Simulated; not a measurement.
# Preparing CaF2 (Fm-3m) as a host crystal

Aim: the runs on the perfect crystal CaF2 (Fm-3m) that a defect calculation needs first.

Main program and level: unnamed code; plane-wave PAW DFT, PBEsol; relaxation of the host's cell and atoms; PAW set soft_1, in the first sound run; inputs show where later runs differ.

**Measured values to reproduce.**

“Microwave characterisation of CaF2 at cryogenic temperatures using a dielectric resonator technique” (2012, arxiv:1209.0110) reports for CaF2, fluorite, by TE011 dielectric resonator (Bridgman-grown crystal machined into a cylinder, 15 K): static dielectric constant (real relative permittivity at 29.25 GHz, 15 K) 6.483 ± 0.026 [Microwave value at 29.25 GHz; abstract gives 6.484 at 15 K; uncertainty dominated by …].

## (1) The structure

Symmetry: Fm-3m, No. 225, cubic system. The conventional cell has a = 5.516 Å, b = 5.516 Å, c = 5.516 Å, α = 90.00°, β = 90.00°, γ = 90.00°. Ca has 8 F at 2.39 Å nearest. Nearest to F lie 4 Ca at 2.39 Å. Farther neighbours and most contacts between anions are not listed.

## (2) Host cell relaxation

Lattice and positions are set free, within the symmetry that the program keeps.

cell/input.yaml

```yaml
crystal:
  lattice:
    - [0.0, 2.758026, 2.758026]
    - [2.758026, 0.0, 2.758026]
    - [2.758026, 2.758026, 0.0]
  atoms:
    - { symbol: Ca, position: [0.0, 0.0, 0.0] }
    - { symbol: F, position: [0.75, 0.75, 0.75] }
    - { symbol: F, position: [0.25, 0.25, 0.25] }
basis:
  ecutwfc: 420
  xc_grid: 2
hamiltonian:
  xc: pbesol
  pseudopotentials: { kind: paw, paw: { folder: soft_1 }, xc_functional: pbe }
kpoints:
  mp_grid: { grid: [9, 9, 9] }
scf:
  occupations: { method: fixed }
  max_iter: 100
relax:
  f_tol: 0.005
  max_steps: 60
  cell: {}
output:
  forces: true
  stress: true
checkpoint:
  write: "../cell.run"
  compress: false
  write_wavefunctions: false
  write_every: 100000
```

Launch:

```console
dft run input.yaml --threads 32 --pin off --max-ram 84787MiB --backend cuda --events-out ev --progress --plain --runs-dir out --max-vram 78GiB
```

Numbers of over 12 decimals in the logs are rounded to 6 here.

The log of the run:

```text
[... repeated set-up lines and file paths are left out, and long positions are rounded to six places ...]
Engine: dft, aarch64-unknown-linux-gnu
Pseudopotentials: kind: paw
Pseudopotential: Ca, paw, valence charge 10, recommended cutoff 420 eV (normal), soft_1/Ca.paw
Pseudopotential: F, paw, valence charge 7, recommended cutoff 420 eV (normal), soft_1/F.paw
Functional definition: PBEsol
  exchange = pbesol_x
  correlation = pbesol_c
[...]
Crystal: 3 atoms, lattice volume = 41.959 Å³
Basis set: ecut = 420 eV, 869 PW (Γ), exchange–correlation on 54×54×54 points (8 copies of the dense FFT grid, shifted against one another)
Bands: 16, of which v1, the nominal top of the filled ones, is band 12 counted from 1 (11 counted from 0)
Symmetry: 48 space group operations
Space group: Fm-3m (ITA 225), of the structure as read, at distance tolerance 3.5e-5 Å
k-points: 35 of 729
Non-local potential: Ca, projectors of the file, l = 0: 3, l = 1: 2, l = 2: 2
Non-local potential: F, projectors of the file, l = 0: 2, l = 1: 2, l = 2: 1
PAW form: soft (Blöchl's): semilocal exchange-correlation on the pseudo side does not see the compensation charge
PAW frozen core: Ca, regenerated for the run's functional, and the local potential with it (the file was generated under x = pbe(κ = 0.804, μ = 0.219515), c = pbe(β = 0.066725))
PAW frozen core: F, regenerated for the run's functional, and the local potential with it (the file was generated under x = pbe(κ = 0.804, μ = 0.219515), c = pbe(β = 0.066725))
PAW one-centre angular grid: Ca, 110 points (default); XC on 64 Gauss nodes
PAW one-centre angular grid: F, 110 points (default); XC on 64 Gauss nodes
Initial density: superposition of atomic densities (chi_scale 0.1, normalization cell, long waves kept (reshape's long-wave potential 0.00 eV rms))
Initial wavefunctions: pseudopotential atomic-orbital guess
[...]
Functional: x = pbesol(κ = 0.804, μ = 0.123457), c = pbesol(β = 0.046)
SCF iter   1: F=—  HF=-3404.191610 eV  |Δ(HF+E_count)|=         —  Δρ=1.74e-1  dr2=1.20e1  Hψ=2774
preconditioner: auto → none  [insulator: Δε(μ)=3.941 eV  Ē_g=15.489 eV  n_scr=14 (ndim 8)  ℏωp=26.9 eV  f_vac=0.000  ε∞_Penn≈4.0]
SCF iter   2: F=—  HF=-3402.171154 eV  |Δ(HF+E_count)|=    2.02e0  Δρ=1.31e-1  dr2=4.55e0  Hψ=1725
[...]
SCF iter   8: F=-3400.868688 eV  HF=-3400.868688 eV  |Δ(HF+E_count)|=   8.15e-9  Δρ=2.28e-6  dr2=2.14e-9  Hψ=1943
SCF 1 converged in 8 iterations: F = -3400.868688 eV  dr2 = 2.14e-9
  greatest PAW one-centre occupation: 0.995 electrons in one spin orbital (limit 2), on the Ca atom at site 0 (counted from 0), in its partial waves of l = 0
relax step   1: F+E_penalty+E_count = -3400.86868831 eV  Δ(F+E_penalty+E_count) = +0.000e0 eV  max|allowed force component| = 5.011e-18 eV/Å  Δτ_max = 0.0000 Å  P = -4.033 GPa  Ω = 41.959 Å³  (8 SCF iters, dr2 threshold 1.00e-7 eV, accepted)
[... the SCF cycles and remarks between the steps are left out from here to the last step ...]
relax step   2: F+E_penalty+E_count = -3400.89935061 eV  Δ(F+E_penalty+E_count) = -3.066e-2 eV  max|allowed force component| = 4.626e-17 eV/Å  Δτ_max = 0.0000 Å  P = -0.492 GPa  Ω = 40.128 Å³  energy of the carried Pulay correction = +4.046e-3 eV  (6 SCF iters, dr2 threshold 3.00e-7 eV, accepted)
relax step   3: F+E_penalty+E_count = -3400.90024407 eV  Δ(F+E_penalty+E_count) = -8.935e-4 eV  max|allowed force component| = 3.816e-17 eV/Å  Δτ_max = 0.0000 Å  P = +0.038 GPa  Ω = 39.886 Å³  energy of the carried Pulay correction = +4.595e-3 eV  (5 SCF iters, dr2 threshold 3.00e-7 eV, accepted)
relax step   4: F+E_penalty+E_count = -3400.89706836 eV  Δ(F+E_penalty+E_count) = +3.176e-3 eV  max|allowed force component| = 3.624e-17 eV/Å  Δτ_max = 0.0000 Å  P = -0.163 GPa  Ω = 39.886 Å³  stress off target by 1.63e-1 GPa  SCF on the basis re-selected at this cell (its energy is not comparable with the rows above)  (6 SCF iters)
relax step   5: F+E_penalty+E_count = -3400.89726998 eV  Δ(F+E_penalty+E_count) = -2.016e-4 eV  max|allowed force component| = 3.893e-17 eV/Å  Δτ_max = 0.0000 Å  P = +0.002 GPa  Ω = 39.812 Å³  energy of the carried Pulay correction = +1.643e-4 eV  (5 SCF iters, dr2 threshold 6.68e-8 eV, accepted)
[...]
iter 1 solved again at ethr=1.48e-7 eV; its pass at ethr=3.10e-3 eV (dr2=3.56e-5 eV) is discarded
SCF iter   1: F=—  HF=-3400.897227 eV  |Δ(HF+E_count)|=         —  Δρ=1.35e-5  dr2=2.08e-8  Hψ=4346
[...]
SCF iter   2: F=—  HF=-3400.897141 eV  |Δ(HF+E_count)|=   8.60e-5  Δρ=7.73e-6  dr2=1.27e-8  Hψ=1020
SCF iter   3: F=—  HF=-3400.897141 eV  |Δ(HF+E_count)|=  1.56e-10  Δρ=4.18e-6  dr2=1.62e-9  Hψ=761
SCF iter   4: F=—  HF=-3400.897141 eV  |Δ(HF+E_count)|=   2.50e-9  Δρ=1.13e-6  dr2=3.17e-10  Hψ=980
SCF iter   5: F=—  HF=-3400.897141 eV  |Δ(HF+E_count)|=  6.32e-11  Δρ=4.29e-7  dr2=3.63e-11  Hψ=887
SCF iter   6: F=-3400.897141 eV  HF=-3400.897141 eV  |Δ(HF+E_count)|=  9.55e-12  Δρ=1.23e-7  dr2=1.94e-12  Hψ=3468
SCF 6 converged in 6 iterations: F = -3400.897141 eV  dr2 = 1.94e-12
relax step   6: F+E_penalty+E_count = -3400.89714134 eV  Δ(F+E_penalty+E_count) = +1.286e-4 eV  max|allowed force component| = 3.469e-17 eV/Å  Δτ_max = 0.0000 Å  P = -0.003 GPa  Ω = 39.812 Å³  stress off target by 3.27e-3 GPa  SCF on the basis re-selected at this cell (its energy is not comparable with the rows above)  (6 SCF iters)
basis re-selected at this cell: Δ(F+E_penalty+E_count) = +1.286e-4 eV, ΔP = -0.006 GPa vs the last step (what re-selecting the basis moved, of the pressure what is left beyond the Pulay correction that the steps carried, after the strain that the cell walked [...]
SCF converged after 6 iterations
Free energy (F): -3400.897141 eV
Harris-Foulkes:  -3400.897141 eV  (|F-HF|=3.64e-12)
Internal energy: -3400.897141 eV  (E = F + TS)
E sigma→0 (E₀):  -3400.897141 eV
Fermi energy:    3.422049 eV
--- Per-component energies (eV) ---
  E_band       = -182.006056
  E_kinetic    = 650.890421
  E_local      = -1779.052841  (includes V_loc(G=0)·N_el)
  E_nonlocal   = 265.962991
  E_hartree    = 627.022923
  E_xc         = -280.100739
  E_vxc        = -356.167814  (∫ρ·V_xc dr)
  E_paw        = -1239.869289  (= ΣΔE_a)
  E_vpaw       = -217.686043  (= ΣTr[D̂ρ^β])
  E_aug_tail   = 0.001394  (compensation charges beyond the density's cutoff)
  E_ewald      = -1645.955681
  E_core_change = 0.203680  (= ΣΔE_core)
  E_smearing   = -0.000000  (= −TS)
  E_closure    = -0.000000  (closes the sum)
  Σ components = -3400.897141   (vs F -3400.897141, Δ=0.00e0)
--- Forces (eV/Å), atoms counted from 1 ---
  atom   1  Ca     0.00000000    -0.00000000    -0.00000000
  atom   2  F     -0.00000000    -0.00000000    -0.00000000
  atom   3  F      0.00000000     0.00000000     0.00000000
  max |Σ_I F_I| component: 4.63e-18 eV/Å
--- Stress (GPa, compression-positive) ---
       -0.003266      -0.000000      -0.000000
       -0.000000      -0.003266       0.000000
       -0.000000      -0.000000      -0.003266
  P = ⅓ Tr σ = -0.0033 GPa (-0.033 kbar)
--- Band table (eV; the first three rows and the last of 35) ---
  k-point 0: bands = ["-32.2695", "-16.4313", "-15.6087", "-13.2934", [... 8 left out ...] "10.6866", "12.6561", "12.6561", "14.8497"]
  k-point 1: bands = ["-32.2649", "-16.4666", "-15.6423", "-13.2990", [... 8 left out ...] "11.0139", "12.6849", "12.6849", "14.7211"]
  [... further k-points left out ...]
--- Relaxed structure (4 steps of the walk, 4 accepted, 2 SCFs on fresh bases) ---
  F+E_penalty+E_count = -3400.89714134 eV   max|allowed force component| = 3.469e-17 eV/Å   (the final SCF, on the basis selected at the relaxed cell)
  cell:  # Å, volume = 39.8117 Å³
    - [0, 2.710151, 2.710151]
    - [2.710151, 0, 2.710151]
    - [2.710151, 2.710151, 0]
  atoms:
    - { symbol: Ca, position: [0, 0, 0] }
    - { symbol: F, position: [0.75, 0.75, 0.75] }
    - { symbol: F, position: [0.25, 0.25, 0.25] }
```

Run time: 2.8 s. Hardware: 1 × NVIDIA GB200 with 32 threads of Arm Neoverse V2, shared host; peak memory 0.95 GiB.

Relaxation path:

```
step  energy less that of the first step (eV)  largest force component (eV/Å)  pressure (GPa)  volume (Å³)
   1                                   0.0000                          0.0000           -4.03        41.96
   2                                  -0.0307                          0.0000           -0.49        40.13
   3                                  -0.0316                          0.0000            0.04        39.89
   4                                  -0.0284                          0.0000           -0.16        39.89
   5                                  -0.0286                          0.0000            0.00        39.81
  6*                                  -0.0285                          0.0000            0.00        39.81
```

Relaxation steps marked * repeat the geometry before them on a plane-wave basis chosen anew for their cell, so energy and pressure can jump there. The log counts 2 steps on a newly chosen plane-wave basis, not all of them marked here; energy and pressure can jump at such steps.

Forces are held to the 48 operations that the run works with; a distortion that breaks them can't arise in this run.

```csv
"conventional cell, symmetrised",before,after,change
a (Å),5.516,5.420,-1.7 %
b (Å),5.516,5.420,-1.7 %
c (Å),5.516,5.420,-1.7 %
volume (Å³/atom),13.99,13.27,-5.1 %
```

Final coordinates:

```
Ca F
1.0
     0.00000    2.71015    2.71015
     2.71015    0.00000    2.71015
     2.71015    2.71015    0.00000
Ca F
1 2
Direct
  0.00000 0.00000 0.00000
  0.75000 0.75000 0.75000
  0.25000 0.25000 0.25000
```

This step gave:

```yaml
pressure: -0.003266 GPa
```

The relaxation ends with a pressure of 0.00 GPa.

## (3) Dielectric tensors of the host

The response to a uniform electric field gives the electronic dielectric tensor.

This step: plane-wave PAW DFPT, PBEsol; dielectric tensors, Born charges and zone-centre modes of the host; PAW set soft_1.

eps/input.yaml

```yaml
crystal:
  lattice:
    - [0.0, 2.710151393, 2.710151393]
    - [2.710151393, 0.0, 2.710151393]
    - [2.710151393, 2.710151393, 0.0]
  atoms:
    - { symbol: Ca, position: [0.0, 0.0, 0.0] }
    - { symbol: F, position: [0.75, 0.75, 0.75] }
    - { symbol: F, position: [0.25, 0.25, 0.25] }
basis:
  ecutwfc: 420
hamiltonian:
  xc: pbesol
  pseudopotentials: { kind: paw, paw: { folder: soft_1 }, xc_functional: pbe }
kpoints:
  mp_grid: { grid: [8, 8, 8] }
scf:
  occupations: { method: fixed }
  max_iter: 100
phonons:
  method: dfpt
  dielectric: true
  rigid_motions: translations
```

The log of the run:

```text
[...]
device memory: the entry about to start is reckoned to put 1.5 GiB on a device that reports 169.1 GiB free (of which the cap on the GPU budget leaves the run 78.0 GiB)
GPU FFT provider: cuFFT
GPU libraries: cuBLAS 13.8.1, cuFFT 12.4.0, cuSOLVER 12.3.2
GPU matrix products: emulated (plane waves: as basis.precision tells), large ones in fixed point in workspaces of 1.00 GiB
Crystal: 3 atoms, lattice volume = 39.812 Å³
Basis set: ecut = 420 eV, 749 PW (Γ), exchange–correlation on 54×54×54 points (8 copies of the dense FFT grid, shifted against one another)
Bands: 16, of which v1, the nominal top of the filled ones, is band 12 counted from 1 (11 counted from 0)
Symmetry: 48 space group operations
k-points: 95 of 512 (irreducible under 4 space group operations, time reversal used)
[...]
GPU buffer pool allocated for 19683 grid points (all kernels)
GPU transforms: local potential and band sums: pruned to the plane-wave sphere, on 25×25×25
[...]
SCF iter   1: F=—  HF=-3404.145879 eV  |Δ(HF+E_count)|=         —  Δρ=1.73e-1  dr2=1.13e1  Hψ=7534
[...]
SCF iter   9: F=-3400.897059 eV  HF=-3400.897059 eV  |Δ(HF+E_count)|=  5.69e-10  Δρ=6.47e-8  dr2=7.58e-13  Hψ=10675
SCF 1 converged in 9 iterations: F = -3400.897059 eV  dr2 = 7.58e-13
[...]
the response reads at least the filled bands of the reference SCF and the lowest empty band at each k-point, and that SCF's band table does not vouch for those bands. The notice of the band table in this run's record says why
DFPT response loops at Γ: preconditioner auto → none (the input reference at scf.mixing.eps_inf says where Resta's filter doesn't serve); β = 0.50; Broyden in place of MSR1
SCF converged after 9 iterations
Free energy (F): -3400.897059 eV
[...]
Internal energy: -3400.897059 eV  (E = F + TS)
E sigma→0 (E₀):  -3400.897059 eV
Fermi energy:    3.440764 eV
[...]
--- Band table (eV; the first three rows and the last of 95) ---
[...]
[... further k-points left out ...]
--- Phonons (Γ-DFPT): 2 representative perturbations + reference, on 95 of 512 k-points (Σ response iterations 12) ---
  k mesh reduced under 4 symmetry operations, with k and −k counted as one. Each operation leaves every solved perturbation unchanged. A smaller set is not considered because the run solves the response to a homogeneous field
  ASR residual: 4.906e-5 → 0.000e0 eV/Å²; symmetrization residual: 1.834e-6 eV/Å²
  ASR residual per site (eV/Å²): 2.43e-5 4.91e-5 4.91e-5
  Γ frequencies (cm⁻¹): 0.00 0.00 0.00 249.06 249.06 249.06 318.70 318.70 318.70
  ε∞ (high-frequency dielectric tensor):
        2.323724    -0.000000    -0.000000
        0.000000     2.323724     0.000000
        0.000000    -0.000000     2.323724
  ε⁰ (static dielectric tensor: ions relaxed, cell fixed):
        8.084303     0.000000    -0.000000
        0.000000     8.084303     0.000000
       -0.000000     0.000000     8.084303
  ε⁰ − ε∞ (ionic part):
        5.760579     0.000000    -0.000000
        0.000000     5.760579     0.000000
       -0.000000     0.000000     5.760579
  softest optical mode at Γ: 249.06 cm⁻¹; the repairs (sum rule, projections) moved no ω² at Γ by more than (0.97 cm⁻¹)²
  Born effective charges Z* (e; rows j = field, columns β = displacement):
    site 0:
         2.37463    0.00000   -0.00000
        -0.00000    2.37463   -0.00000
         0.00000    0.00000    2.37463
    site 1:
        -1.18731   -0.00000    0.00000
         0.00000   -1.18731    0.00000
         0.00000   -0.00000   -1.18731
    site 2:
        -1.18731    0.00000    0.00000
         0.00000   -1.18731    0.00000
         0.00000   -0.00000   -1.18731
  Z* charge neutrality: 3.634e-6 e pre-enforcement
  k-mesh period / interband length: 30.7 Å / 0.87 Å = 35.38 at k = (0.0000, 0.0000, 0.0000), direct gap 7.507 eV — 14 or more, which is no proof of convergence
  optical modes at Γ without the LO–TO term, one row a degenerate level:
      ω (cm⁻¹)  modes    IR ((D/Å)²/amu)
        249.06      3            20.0094
        318.70      3             0.0000
  optical modes at Γ + LO–TO along q̂ = [1.0000, 0.0000, 0.0000]:
      ω (cm⁻¹)  modes    IR ((D/Å)²/amu)
        249.06      2            13.3396
        318.70      3             0.0000
        464.54      1             6.6698
  optical modes at Γ + LO–TO along q̂ = [0.0000, 1.0000, 0.0000]:
      ω (cm⁻¹)  modes    IR ((D/Å)²/amu)
        249.06      2            13.3396
        318.70      3             0.0000
        464.54      1             6.6698
  optical modes at Γ + LO–TO along q̂ = [0.0000, 0.0000, 1.0000]:
      ω (cm⁻¹)  modes    IR ((D/Å)²/amu)
        249.06      2            13.3396
        318.70      3             0.0000
        464.54      1             6.6698
```

It took 3.5 s on 1 × NVIDIA GB200 with 32 threads; peak memory 1.3 GiB.

The column dr2 measures how far the density is from self-consistency, as an energy; F and HF (Harris–Foulkes) agree once it is small.

Electronic dielectric tensor:

```
2.32 0.00 0.00
0.00 2.32 0.00
0.00 0.00 2.32
```

Static dielectric tensor:

```
8.08 0.00 0.00
0.00 8.08 0.00
0.00 0.00 8.08
```

The electronic dielectric tensor is isotropic, 2.32. The static dielectric tensor is isotropic, 8.08.

(Part 1 of 2 ends here.)

[Logs are printed without paths, hosts, clocks, repeated set-up lines and the standing remarks that a program may print on its own settings, such as how far it seeks lower states.]

[Hosts, paths, dates, database ids (printed as entryN), source tags and the programs' standing remarks are cut or masked in the printed files.]

[Runs of the host that timed out are not shown.]

[For some hosts the program warned that the k-mesh of the response run may be too coarse for force constants and the static dielectric constant; such warnings are not always shown.]
